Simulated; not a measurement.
# Formation energy and levels of the vacancy V_O (site 2) in B2O3 (Cmc2_1), part 2 of 2

Charge states of V_O (site 2) in B2O3 (Cmc2_1), set against the band edges. Model: a cell of 40 host atoms with 1 O taken out.

Place-levels on HSE06 runs: charge-transition levels and formation energies with image-charge correction and potential alignment at the atomic sites.

So far. Step 7 (Levels against the band edges, PBEsol, a 2×2×2 …): Under PBEsol the gap is 8.42 eV, (+2/+1) 2.61, (+1/0) 2.06 eV; the steps are inverted, so the lowest state changes at (+2/0) 2.34 eV. Step 8 (place-levels, PBEsol, a 3×3×3 Γ-centred mesh): Under PBEsol the gap is 8.42 eV, (+2/+1) 2.61, (+1/0) 2.06 eV; the steps are inverted, so the lowest state changes at (+2/0) 2.34 eV; the stage before (PBEsol, at other k-points) gave a gap of 8.42 eV and levels within 0.00 eV of these.

**10. Levels against the band edges, HSE06**

A charged cell interacts with its images and the background, and its potential has another zero than the host's. place-levels removes the first by a point-charge model, screened by the static dielectric constant since the ions have relaxed around the charge, and the second by comparing potentials at atoms far from the defect.

The host is a run of the defect-free crystal in the same cutoffs, grids and k-points, so that basis and sampling errors cancel in part in the differences. The host is run in a cell of 20 atoms on a matching mesh. Its band edges are searched through the zone by a band path, so the gap is smaller than, or equal to, that on the mesh. Chemical potentials are energies per atom of O (O2 molecule), run with the same functional and cutoff.

The input, levels.hyb.yaml:

```yaml
host:
  run: host.hyb.run
states: [q0.hyb.run, qp1_M1.hyb.run, qp2.hyb.run]
geometry_from:
  q0.hyb.run: q0.relax.run
  qp1_M1.hyb.run: qp1_M1.relax.run
  qp2.hyb.run: qp2.relax.run
  host.hyb.run: host.relax.run
chemical_potentials:
  O:
    energy: -564.676429
    dataset: "<sha256 of the dataset>"
```

On the command line:

```
$ dft place-levels levels.hyb.yaml -- --threads 4 --pin off --max-ram 9420MiB
```

Numbers of over 12 decimals in the logs are rounded to 6 here.

What it wrote:

```text
[... repeated set-up lines and file paths are left out, and long positions are rounded to six places ...]
[...]
formation energy of charge +2: -0.187 eV with the Fermi level at the valence edge
formation energy of charge +1: +3.653 eV with the Fermi level at the valence edge
formation energy of charge 0: +6.923 eV with the Fermi level at the valence edge
  edges by hse06, gap 10.609 eV; the host is sampled to repeats of 6.20 Å
  the defect's cells are sampled to repeats of 6.20 Å, like sampling
  charge +2: -15591.4955 eV with its correction of +0.806 eV, at epsilon [6.32, 6.24, 6.26], aligned at sites: -0.5554 eV, mean over 23 atomic sites at or beyond 3.10 Å from the host's site at [0.3710, 0.7105, 0.4986] by the defect at [0.3708, 0.7105, [...]
[...]
charge 0: +0.000 eV for its dipole among its images, +0.000 omitted
  of the host: (host) hybrid's levels can ripple along a path where its exchange mesh is coarse, and an extremum then takes the crest, of which none of its warnings tells: converge the edges in the exchange mesh (kpoints.mp_grid)
  of states[2] (qp2.hyb.run): how wide its charge is, is not read beside other atoms or cores, and a band state would take no correction. [...]
  of states[1] (qp1_M1.hyb.run): how wide its charge is, is not read beside other atoms or cores, and a band state would take no correction. [...]
  of states[0] (q0.hyb.run): its only k-point is the zone centre, where a defect's energies can be off by tenths of an eV or more: see "From the zone centre to a mesh" in the quickstart; [...]
```

It took 0.2 s on 4 threads of Arm Neoverse V1, shared host.

Under HSE06 the gap is 10.61 eV, (+2/+1) 3.84, (+1/0) 3.27 eV; the steps are inverted, so the lowest state changes at (+2/0) 3.56 eV.

Levels between the charges placed, in eV above the valence top:

|  | gap (eV) | (+2/+1) | (+1/0) |
| --- | --- | --- | --- |
| HSE06 | 10.61 | 3.84 | 3.27 |

Corrections by state:

| charge | moment (μB) | image terms and alignment (eV) | band filling (eV) | ε used | over the lowest of its charge, as the program ranks them, band filling apart (eV) |
| --- | --- | --- | --- | --- | --- |
| +2 | 0.0 | 0.806 | - | principal values (6.24, 6.26, 6.32) | 0.000 |
| +1 | 1.0 | 0.016 | - | principal values (6.24, 6.26, 6.32) | 0.000 |
| 0 | 0.0 | 0.000 | - | - | 0.000 |

From the program's caveats on the states, each cut to its opening words:

- charge +2, +1 (1 μB): how wide its charge is, is not read beside other atoms or cores, and a band state would take no correction
- charge +2, +1 (1 μB), 0: its only k-point is the zone centre, where a defect's energies can be off by tenths of an eV or more
- charge +2: its displacements don't fall off away from the defect: farther atoms stand 0.032 Å off the host's places
- charge +1 (1 μB): its displacements don't fall off away from the defect: farther atoms stand 0.014 Å off the host's places
- charge +1 (1 μB): flagged: stability check not made
- charge 0: its sublattices stand up to 0.0358 Å off the host's, which by the two runs' forces adds about -0.03 eV to its energy against the host's, and moves the band [...]

Chemical potentials of the elements' reference phases, run alike. Formation energy by charge state (elemental references; gap 10.61 eV):

| charge | at valence top (eV) | at conduction bottom (eV) | correction included (eV) |
| --- | --- | --- | --- |
| +2 | -0.19 | 21.03 | 0.81 |
| +1 | 3.65 | 14.26 | 0.02 |
| 0 | 6.92 | 6.92 | 0.00 |

```csv
Fermi level (eV),lowest formation energy (eV)
0.00,-0.19
0.96,1.74
1.93,3.67
2.89,5.59
3.85,6.92
4.82,6.92
5.79,6.92
6.75,6.92
7.72,6.92
8.68,6.92
9.64,6.92
10.61,6.92
```

**11. The ladder**

Levels between neighbouring charges, in eV above each run's own valence top:

|  | gap (eV) | (+2/+1) | (+1/0) | CPU time a state at this stage (restarts are quicker than cold starts) |
| --- | --- | --- | --- | --- |
| PBEsol, zone centre alone (relaxations) | 8.41 | 2.46 | 1.85 | 42 s |
| PBEsol, (¼, ¼, ¼) | 8.41 | 2.56 | 1.97 | 22 s |
| PBEsol, 2×2×2 shifted mesh | 8.42 | 2.61 | 2.06 | 51 s |
| PBEsol, 2×2×2 Γ-centred mesh | 8.42 | 2.61 | 2.06 | 44 s |
| PBEsol, 3×3×3 Γ-centred mesh | 8.42 | 2.61 | 2.06 | 2.7 min |
| HSE06 on PBEsol structures, zone centre alone | 10.61 | 3.84 | 3.27 | 1.7 min |

**12. Outcome**

```yaml
gap_of_the_host: 10.61 eV (HSE06)
level_plus_2_plus_1: 3.84 eV above the valence top, not a change between lowest states
level_plus_1_over_0: 3.27 eV above the valence top, not a change between lowest states
level_plus_2_over_0: 3.56 eV above the valence top
lowest_of_the_charges_placed_just_above_the_valence_top_0p02_ev: +2
lowest_of_the_charges_placed_just_below_the_conduction_bottom_0p02_ev: 0
lowest_formation_energy_at_mid_gap_of_the_charges_run_elemental_references: 6.92 eV
```

Of the charges placed (0, +1 and +2), the lowest changes at 3.56 eV (+2/0) above the valence top, in a gap of 10.61 eV. (+2/0) passes over charge +1, which lies 0.28 eV above the two there; a lower structure or spin state of it, if missed, would change that. Charges above +2 and below 0 were not placed, so these runs say nothing of levels that involve them. States placed: +2 at 0 μB; +1 at 1 μB; 0 at 0 μB. Other spin states or structures, where not listed, weren't placed. Under PBEsol, the change of sampling (one point at (¼, ¼, ¼) against a 3×3×3 Γ-centred mesh) moves a level by 0.09 eV, which is the scale of doubt on levels at the coarser sampling. Under PBEsol, the change of sampling (one point at (¼, ¼, ¼) against a 2×2×2 Γ-centred mesh) moves a level by 0.09 eV, which is the scale of doubt on levels at the coarser sampling. Under PBEsol, the change of sampling (one point at (¼, ¼, ¼) against a 2×2×2 shifted mesh) moves a level by 0.09 eV, which is the scale of doubt on levels at the coarser sampling. Under PBEsol, the change of sampling (the zone centre alone against a 3×3×3 Γ-centred mesh) moves a level by 0.21 eV, which is the scale of doubt on levels at the coarser sampling. Under PBEsol, the change of sampling (the zone centre alone against a 2×2×2 Γ-centred mesh) moves a level by 0.21 eV, which is the scale of doubt on levels at the coarser sampling. Under PBEsol, the change of sampling (the zone centre alone against a 2×2×2 shifted mesh) moves a level by 0.21 eV, which is the scale of doubt on levels at the coarser sampling. Levels were also placed, and are left out here, under PBEsol at 1x1x1 Gamma-centred, since its corrections are too large to trust. What this leaves open: sampling at the zone centre alone can move energies of charged and open-shell states by tenths of an eV or more in cells of this size; the images are only 6.2 Å apart; where a gas molecule sets a chemical potential or the host's formation energy, its binding is uncorrected; the structures are those of PBEsol; force components of up to 0.28 eV/Å remain in a run at the final settings.

[Logs are printed without paths, hosts, clocks, repeated set-up lines and the standing remarks that a program may print on its own settings, such as how far it seeks lower states.]

[Hosts, paths, dates, database ids (printed as entryN), source tags and the programs' standing remarks are cut or masked in the printed files.]

[Where a table of states has a column of steps, it counts the stored structures, which are thinned; the runs took as many ionic steps or more.]

[A defect's name tells the site on which it was built; relaxed atoms can leave that site.]

[For some hosts the program warned that the k-mesh of the response run may be too coarse for force constants and the static dielectric constant; such warnings are not shown here.]
